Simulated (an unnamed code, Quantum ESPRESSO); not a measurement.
# KBr (Pm-3m): phonons by linear response, part 2 of 4

Aim: the phonon dispersion of KBr (Pm-3m), checked by a second program.

Quantum ESPRESSO 7.5; DFT LDA, scalar-relativistic, plane waves, JTH PAW pseudopotentials.

So far. Step 2 (A first look): A gap of 3.5 eV opens on this mesh, so the crystal is taken as an insulator; the start stands at -2.6 GPa. Step 4 (Self-consistent run for the response): The cell stands at 0.01 GPa, close enough for phonons. The relaxed cell has a = 3.833 Å (conventional setting).

## 5. Linear response on the mesh

Linear response treats each wavevector in the unit cell, with no supercell; the 2×2×2 mesh fixes the range of the force constants to be had.

ph.in reads:

```
phonons
&INPUTPH
  prefix = 'x'
  outdir = './tmp'
  fildyn = 'x.dyn'
  tr2_ph = 1.0d-18
  epsil  = .true.
  ldisp  = .true.
  nq1    = 2
  nq2    = 2
  nq3    = 2
/
```

Launch:

```sh
$ OMP_NUM_THREADS=1 mpirun -n 2 ph.x -nk 2 -in ph.in > ph.out
```

Numbers of over 12 decimals in the logs are rounded to 6 here.

Log:

```text
[banners, grids, parts of the stress and lines that vanish by symmetry left out]
[banner, memory and clock lines left out]
Program PHONON v.7.5

     ./tmp/x.save/

     file K.upf: wavefunction(s)  3S 4S 3P 4P 0D renormalized
     file Br.upf: wavefunction(s)  4S 0S 4P 0P renormalized

     IMPORTANT: XC functional enforced from input :
     Exchange-correlation= PW
                           (   1   4   0   0   0   0   0)
     Any further DFT definition will be discarded
     Please, verify this is what you really want

     G-vector sticks info

     Check: negative core charge=   -0.000017

     negative rho (up, down):  4.301E-05 0.000E+00
     Reading collected, re-writing distributed wavefunctions in ./tmp/

     Dynamical matrices for ( 2, 2, 2)  uniform grid of q-points
     (   4 q-points):
       N         xq(1)         xq(2)         xq(3)
       1   0.000000000   0.000000000   0.000000000
       2   0.000000000   0.000000000  -0.500000000
[...]
Number and degeneracy of irreps per q-point
       N         xq(1)         xq(2)         xq(3)   N irreps
       1   0.000000000   0.000000000   0.000000000       2
        3   3
       2   0.000000000   0.000000000  -0.500000000       4
[...]
3   0.000000000  -0.500000000  -0.500000000       4
[...]
4  -0.500000000  -0.500000000  -0.500000000       2
        3   3

     Calculation of q =    0.0000000   0.0000000   0.0000000

     phonons

     bravais-lattice index     =            0
     lattice parameter (alat)  =       7.2427  a.u.
     unit-cell volume          =     379.9353 (a.u.)^3
     number of atoms/cell      =            2
     number of atomic types    =            2
     kinetic-energy cut-off    =      40.0000  Ry
     charge density cut-off    =     200.0000  Ry
     convergence threshold     =      1.0E-18
     beta                      =       0.7000
     number of iterations used =            4
     Exchange-correlation= PW
                           (   1   4   0   0   0   0   0)

     celldm(1)=    7.24275  celldm(2)=    0.00000  celldm(3)=    0.00000
     celldm(4)=    0.00000  celldm(5)=    0.00000  celldm(6)=    0.00000

     crystal axes: (cart. coord. in units of alat)
               a(1) = (  1.0000  0.0000  0.0000 )
               a(2) = (  0.0000  1.0000  0.0000 )
               a(3) = (  0.0000  0.0000  1.0000 )

     reciprocal axes: (cart. coord. in units 2 pi/alat)
               b(1) = (  1.0000  0.0000  0.0000 )
               b(2) = (  0.0000  1.0000  0.0000 )
               b(3) = (  0.0000  0.0000  1.0000 )

     Atoms inside the unit cell:

     Cartesian axes

     site n.  atom      mass           positions (alat units)
        1  K      39.0983   tau(    1) = (    0.00000    0.00000    0.00000  )
        2  Br     79.9040   tau(    2) = (    0.50000    0.50000    0.50000  )

     Computing dynamical matrix for
                    q = (   0.0000000   0.0000000   0.0000000 )

     49 Sym.Ops. (with q -> -q+G )

     G cutoff =  265.7521  (  18037 G-vectors)     FFT grid: ( 36, 36, 36)
     G cutoff =  212.6017  (  13037 G-vectors)  smooth grid: ( 30, 30, 30)
     number of k points=    20

     PseudoPot. # 1 for K  read from file:
     ./pseudo/K.upf
     Pseudo is Projector augmented-wave + core cor, Zval =  9.0
     Shape of augmentation charge: SINC**2

     PseudoPot. # 2 for Br read from file:
     ./pseudo/Br.upf
     Pseudo is Projector augmented-wave + core cor, Zval =  7.0
     Shape of augmentation charge: BESSEL

     Mode symmetry, O_h (m-3m)  point group:

     Electric field:
     Dielectric constant
     Born effective charges in two ways

     Atomic displacements:
     There are    2 irreducible representations

     Representation     1      3 modes -  To be done

     Representation     2      3 modes -  To be done

     Alpha used in Ewald sum =   2.0000

     negative rho (up, down):  4.301E-05 0.000E+00

     Electric Fields Calculation

      thresh= 1.000E-02 alpha_mix =  0.700 |ddv_scf|^2 =  2.477E-07

      [... iterations left out ...]
      thresh= 5.036E-10 alpha_mix =  0.700 |ddv_scf|^2 =  3.015E-19

     End of electric fields calculation

          Dielectric constant in cartesian axis

          (       3.147080301       0.000000000       0.000000000 )
          (       0.000000000       3.147080301       0.000000000 )
          (       0.000000000       0.000000000       3.147080301 )

          Effective charges (d Force / dE) in cartesian axis without acoustic sum rule applied (asr)

           atom    1  K     Mean Z*:        1.19606
      Ex  (        1.19606        0.00000        0.00000 )
      Ey  (        0.00000        1.19606        0.00000 )
      Ez  (        0.00000        0.00000        1.19606 )
           atom    2  Br    Mean Z*:       -1.20316
      Ex  (       -1.20316        0.00000        0.00000 )
      Ey  (        0.00000       -1.20316        0.00000 )
      Ez  (        0.00000        0.00000       -1.20316 )

          Effective charges Sum: Mean:       -0.00710
             -0.00710        0.00000        0.00000
              0.00000       -0.00710        0.00000
              0.00000        0.00000       -0.00710

          Effective charges (d Force / dE) in cartesian axis with asr applied:
           atom    1  K     Mean Z*:        1.19961
      E*x (        1.19961        0.00000        0.00000 )
      E*y (        0.00000        1.19961        0.00000 )
      E*z (        0.00000        0.00000        1.19961 )
           atom    2  Br    Mean Z*:       -1.19961
      E*x (       -1.19961        0.00000        0.00000 )
      E*y (        0.00000       -1.19961        0.00000 )
      E*z (        0.00000        0.00000       -1.19961 )

     Representation #   1 modes #   1   2   3

     Self-consistent Calculation

[...]
[... iterations left out ...]
[...]
End of self-consistent calculation

     Convergence has been achieved

     Representation #   2 modes #   4   5   6

     Self-consistent Calculation

[...]
End of self-consistent calculation

     Convergence has been achieved

     Number of q in the star =    1
     List of q in the star:
[...]
Dielectric constant in cartesian axis

          (       3.147080301       0.000000000       0.000000000 )
          (       0.000000000       3.147080301       0.000000000 )
          (       0.000000000       0.000000000       3.147080301 )

          Effective charges (d Force / dE) in cartesian axis without acoustic sum rule applied (asr)

           atom    1  K     Mean Z*:        1.19606
      Ex  (        1.19606        0.00000        0.00000 )
      Ey  (        0.00000        1.19606        0.00000 )
      Ez  (        0.00000        0.00000        1.19606 )
           atom    2  Br    Mean Z*:       -1.20316
      Ex  (       -1.20316        0.00000        0.00000 )
      Ey  (        0.00000       -1.20316        0.00000 )
      Ez  (        0.00000        0.00000       -1.20316 )

          Effective charges Sum: Mean:       -0.00710
             -0.00710        0.00000        0.00000
              0.00000       -0.00710        0.00000
              0.00000        0.00000       -0.00710

          Effective charges (d Force / dE) in cartesian axis with asr applied:
           atom    1  K     Mean Z*:        1.19961
      E*x (        1.19961        0.00000        0.00000 )
      E*y (        0.00000        1.19961        0.00000 )
      E*z (        0.00000        0.00000        1.19961 )
           atom    2  Br    Mean Z*:       -1.19961
      E*x (       -1.19961        0.00000        0.00000 )
      E*y (        0.00000       -1.19961        0.00000 )
      E*z (        0.00000        0.00000       -1.19961 )

          Effective charges (d P / du) in cartesian axis

           atom      1K
      Px  (        1.19606        0.00000        0.00000 )
      Py  (        0.00000        1.19606        0.00000 )
      Pz  (        0.00000        0.00000        1.19606 )
           atom      2Br
      Px  (       -1.20316        0.00000        0.00000 )
      Py  (        0.00000       -1.20316        0.00000 )
      Pz  (        0.00000        0.00000       -1.20316 )

     Diagonalizing the dynamical matrix

     q = (    0.000000000   0.000000000   0.000000000 )

 **************************************************************************
     freq (    1) =       0.053830 [THz] =       1.795566 [cm-1]
     freq (    2) =       0.053830 [THz] =       1.795566 [cm-1]
     freq (    3) =       0.053830 [THz] =       1.795566 [cm-1]
     freq (    4) =       3.185944 [THz] =     106.271643 [cm-1]
     freq (    5) =       3.185944 [THz] =     106.271643 [cm-1]
     freq (    6) =       3.185944 [THz] =     106.271643 [cm-1]
 **************************************************************************

     Mode symmetry, O_h (m-3m)  point group:

     freq (   1-   3) =          1.8  [cm-1]   --> T_1u G_15  G_4- I
     freq (   4-   6) =        106.3  [cm-1]   --> T_1u G_15  G_4- I

     Calculation of q =    0.0000000   0.0000000  -0.5000000
     [... set-up and bands at k+q left out ...]

     Mode symmetry, D_4h(4/mmm) point group:

     Atomic displacements:
     There are    4 irreducible representations

[...]
Message from routine init_vloc:
     Interpolation table for Vloc re-allocated

     Alpha used in Ewald sum =   2.0000

     negative rho (up, down):  4.301E-05 0.000E+00

     Representation #   1 mode #   1

[...]
Convergence has been achieved

     Representation #   2 modes #   2   3

[...]
Convergence has been achieved

     Representation #   3 mode #   4

[...]
Convergence has been achieved

     Representation #   4 modes #   5   6

[...]
Convergence has been achieved

     Number of q in the star =    3
     List of q in the star:
[...]
Diagonalizing the dynamical matrix

     q = (    0.000000000   0.000000000  -0.500000000 )

[...]
freq (    1) =       1.732547 [THz] =      57.791544 [cm-1]
     freq (    2) =       1.732547 [THz] =      57.791544 [cm-1]
     freq (    3) =       2.443861 [THz] =      81.518439 [cm-1]
     freq (    4) =       2.443861 [THz] =      81.518439 [cm-1]
     freq (    5) =       3.314493 [THz] =     110.559580 [cm-1]
     freq (    6) =       4.706907 [THz] =     157.005515 [cm-1]
[...]
Mode symmetry, D_4h(4/mmm) point group:

     freq (   1-   2) =         57.8  [cm-1]   --> E_g  X_5  M_5
     freq (   3-   4) =         81.5  [cm-1]   --> E_u  X_5' M_5'
     freq (   5-   5) =        110.6  [cm-1]   --> A_1g X_1  M_1
     freq (   6-   6) =        157.0  [cm-1]   --> A_2u X_4' M_4'

     Calculation of q =    0.0000000  -0.5000000  -0.5000000
     [... set-up and bands at k+q left out ...]

     Mode symmetry, D_4h(4/mmm) point group:

     Atomic displacements:
     There are    4 irreducible representations

[...]
Alpha used in Ewald sum =   2.0000

     negative rho (up, down):  4.301E-05 0.000E+00

     Representation #   1 mode #   1

[...]
Convergence has been achieved

     Representation #   2 mode #   2

[...]
Convergence has been achieved

     Representation #   3 modes #   3   4

[...]
Convergence has been achieved

     Representation #   4 modes #   5   6

[...]
Convergence has been achieved

     Number of q in the star =    3
     List of q in the star:
[...]
3  -0.500000000   0.000000000  -0.500000000

     Diagonalizing the dynamical matrix

     q = (    0.000000000  -0.500000000  -0.500000000 )

[...]
freq (    1) =       1.479325 [THz] =      49.344957 [cm-1]
     freq (    2) =       2.286091 [THz] =      76.255777 [cm-1]
     freq (    3) =       2.564361 [THz] =      85.537887 [cm-1]
     freq (    4) =       2.564361 [THz] =      85.537887 [cm-1]
     freq (    5) =       3.906277 [THz] =     130.299385 [cm-1]
     freq (    6) =       3.906277 [THz] =     130.299385 [cm-1]
[...]
Mode symmetry, D_4h(4/mmm) point group:

     freq (   1-   1) =         49.3  [cm-1]   --> B_1u X_2' M_2'
     freq (   2-   2) =         76.3  [cm-1]   --> A_2u X_4' M_4'
     freq (   3-   4) =         85.5  [cm-1]   --> E_u  X_5' M_5'
     freq (   5-   6) =        130.3  [cm-1]   --> E_u  X_5' M_5'

     Calculation of q =   -0.5000000  -0.5000000  -0.5000000
     [... set-up and bands at k+q left out ...]

     Mode symmetry, O_h (m-3m)  point group:

     Atomic displacements:
     There are    2 irreducible representations

     Representation     1      3 modes -  To be done

     Representation     2      3 modes -  To be done

     Alpha used in Ewald sum =   2.0000

     negative rho (up, down):  4.301E-05 0.000E+00

     Representation #   1 modes #   1   2   3

     Self-consistent Calculation

[...]
[... iterations left out ...]
[...]
End of self-consistent calculation

     Convergence has been achieved

     Representation #   2 modes #   4   5   6

     Self-consistent Calculation

      thresh= 1.000E-02 alpha_mix =  0.700 |ddv_scf|^2 =  2.082E-06

      [... iterations left out ...]
      thresh= 2.600E-10 alpha_mix =  0.700 |ddv_scf|^2 =  7.672E-21

     End of self-consistent calculation

     Convergence has been achieved

     Number of q in the star =    1
     List of q in the star:
          1  -0.500000000  -0.500000000  -0.500000000

     Diagonalizing the dynamical matrix

     q = (   -0.500000000  -0.500000000  -0.500000000 )

 **************************************************************************
     freq (    1) =       2.892519 [THz] =      96.484037 [cm-1]
     freq (    2) =       2.892519 [THz] =      96.484037 [cm-1]
     freq (    3) =       2.892519 [THz] =      96.484037 [cm-1]
     freq (    4) =       3.528249 [THz] =     117.689712 [cm-1]
     freq (    5) =       3.528249 [THz] =     117.689712 [cm-1]
     freq (    6) =       3.528249 [THz] =     117.689712 [cm-1]
 **************************************************************************

     Mode symmetry, O_h (m-3m)  point group:

     freq (   1-   3) =         96.5  [cm-1]   --> T_2g G_25' G_5+
     freq (   4-   6) =        117.7  [cm-1]   --> T_1u G_15  G_4-
```

This step gave:

```yaml
miss_of_the_charge_sum_rule: 0.007100 e
largest_acoustic_frequency_at_the_zone_centre_before_the_sum_rule: 1.8 cm⁻¹
highest_optical_zone_centre_mode_no_lo_to_term: 106.3 cm⁻¹
lowest_optical_zone_centre_mode: 106.3 cm⁻¹
mean_high_frequency_dielectric_constant: 3.147
largest_born_charge_in_size_third_of_the_trace: 1.203 e
lowest_mode_on_the_q_mesh_acoustic_ones_at_the_zone_centre_apart: 49.34 cm⁻¹
```

Frequencies (cm⁻¹) at each irreducible wavevector; negative means imaginary. Frequencies by wavevector:

```tsv
q (fractions)	star	mode 1	mode 2	mode 3	mode 4	mode 5	mode 6
0 0 0	1	1.8	1.8	1.8	106.3	106.3	106.3
0 0 -0.5	3	57.79	57.79	81.52	81.52	110.6	157
0 -0.5 -0.5	3	49.34	76.26	85.54	85.54	130.3	130.3
-0.5 -0.5 -0.5	1	96.48	96.48	96.48	117.7	117.7	117.7
```

Optical modes; normalised displacements of the dynamical-matrix file. The modes at Γ (shares of kinetic energy by element, %):

```tsv
mode	frequency (cm⁻¹)	symmetry	K %	Br %
1	106.3	T1u	67	33
2	106.3	T1u	67	33
3	106.3	T1u	67	33
```

Displacements in mode 2 (106.3 cm⁻¹), the largest set to 1:
```
K1   0.00 -0.44 -1.00
Br2  0.00  0.22  0.49
```

Born charge (rows field, columns displacement), before the sum rule (e), principal values of the symmetric part by kind of site:

```tsv
atom	atoms with these values	low	middle	high	mean
K1	1	1.20	1.20	1.20	1.20
Br2	1	-1.20	-1.20	-1.20	-1.20
```

In full for Br2:

```
-1.20  0.00  0.00
 0.00 -1.20  0.00
 0.00  0.00 -1.20
```

High-frequency dielectric tensor:

```
3.15 0.00 0.00
0.00 3.15 0.00
0.00 0.00 3.15
```

The acoustic modes at Γ come out as far as 1.8 cm⁻¹ from zero, where they should vanish, a small numerical error; the Born charges miss their sum rule by 0.0071 e, which is good.

## 6. Force constants in real space

The dynamical matrices of the mesh are Fourier-transformed to force constants in real space, after the long-range dipole part is taken out.

q2r.in reads:

```
&INPUT
  fildyn = 'x.dyn'
  zasr   = 'crystal'
  flfrc  = 'x.fc'
/
```

Launch:

```sh
$ q2r.x < q2r.in > q2r.out
```

Log:

```text
[banners, grids, parts of the stress and lines that vanish by symmetry left out]
[banner, memory and clock lines left out]
Program Q2R v.7.5

  reading grid info from file x.dyn0

  reading force constants from file x.dyn1
 macroscopic fields = T
   3.14708   0.00000   0.00000
   0.00000   3.14708   0.00000
[...]
na=            1
[...]
na=            2
[...]
0.00000  -1.20316   0.00000
   0.00000   0.00000  -1.20316
  Norm of the difference between old and new effective charges:    0.00869282
  alpha Ewald:    1.328760
  nqs=            1
 q=   0.00000000  0.00000000  0.00000000
  reading force constants from file x.dyn2
  alpha Ewald:    1.328760
  nqs=            3
 q=   0.00000000  0.00000000 -0.50000000
[...]
reading force constants from file x.dyn3
  alpha Ewald:    1.328760
  nqs=            3
[...]
q=  -0.50000000  0.00000000 -0.50000000
  reading force constants from file x.dyn4
  alpha Ewald:    1.328760
  nqs=            1
 q=  -0.50000000 -0.50000000 -0.50000000

      q-space grid ok, #points =    8

      fft-check success (sum of imaginary terms < 10^-12)
```

## 7. Dispersion

From the force constants any wavevector is cheap; points of the mesh come back as solved, but for the sum rule and, in polar crystals, the LO-TO term at Γ; the rest is interpolation.

matdyn.in reads:

```
&INPUT
  asr              = 'crystal'
  flfrc            = 'x.fc'
  flfrq            = 'x.freq'
  flvec            = 'x.modes'
  q_in_band_form   = .true.
  q_in_cryst_coord = .true.
/
8
  0.0000000   0.0000000   0.0000000  12  ! GAMMA
  0.0000000   0.5000000   0.0000000  12  ! X
  0.5000000   0.5000000   0.0000000  12  ! M
  0.0000000   0.0000000   0.0000000  12  ! GAMMA
  0.5000000   0.5000000   0.5000000  12  ! R
  0.0000000   0.5000000   0.0000000   1  ! X
  0.5000000   0.5000000   0.5000000  12  ! R
  0.5000000   0.5000000   0.0000000   1  ! M
```

Launch:

```sh
$ matdyn.x -in matdyn.in > matdyn.out
```

Log:

```text
[banner, memory and clock lines left out]
Program MATDYN v.7.5

 mass for atomic type   1 not given; uses mass from file x.fc
 mass for atomic type   2 not given; uses mass from file x.fc
 Norm of the difference between old and new effective charges:    1.958e-17

 Norm of the difference between old and new force-constants:   1.15158e-05
```

This step gave:

```
lowest frequency on the path : 0 cm⁻¹
```

Matdyn.x, sum rule crystal. Phonon branches along the path, in cm⁻¹:

```tsv
point	branch 1	branch 2	branch 3	branch 4	branch 5	branch 6
Γ	0	0	0	106	106	163
halfway	34	34	74	97	97	162
X	58	58	82	82	111	157
halfway	54	79	79	92	115	141
M	49	76	86	86	130	130
halfway	42	60	88	90	122	138
Γ	0	0	0	106	106	163
halfway	66	66	91	113	113	124
R	96	96	96	118	118	118
halfway	77	77	89	98	115	132
X	58	58	82	82	111	157
jump to R	96	96	96	118	118	118
halfway	77	89	89	99	125	125
M	49	76	86	86	130	130
```

The phonon branches as a text plot (rows in cm⁻¹):

```
    159 |********               *****                    *
    153 |        **           **     *                 **
    146 |          *         *
    139 |           *                 *              **
    132 |            *****  *          *            *          **
    125 |            **  ****           *        ***        ***
    119 |           *        *           ***********      **
    112 |      *****          ***    ******     **  ****** *
    105 |***                    *****             **        *
     98 |   * *           *** **              **    *     *  *
     92 |    *     ***   *   *          ******* *******    ****
     85 |    ****** ****** **          *   *      **   ***  * ***
     78 |        **********  *            *        **        * **
     71 |   *              *          *  *           **
     64 |        **         * *         *             **      *
     58 |      *****                 * *               ***
     51 |  *  *     ******** * *                               **
     44 |                   * *       *
     37 |    *               *  *   **
     31 |   *                 **
     24 | **                   **  **
     17 |                       **
     10 |**                      * *
      3 |*                        *
         Γ      X      M          Γ            R        X|R     M
```

All branches are real along the path.

(Continued in part 3 of 4.)

[Host names and launcher messages were left out of these logs when they were recorded.]

[Logs are printed without paths, hosts, clocks, repeated set-up lines and the standing remarks that a program may print on its own settings, such as how far it seeks lower states.]

[Hosts, paths, dates, database ids (printed as entryN), source tags and the programs' standing remarks are cut or masked in the printed files.]
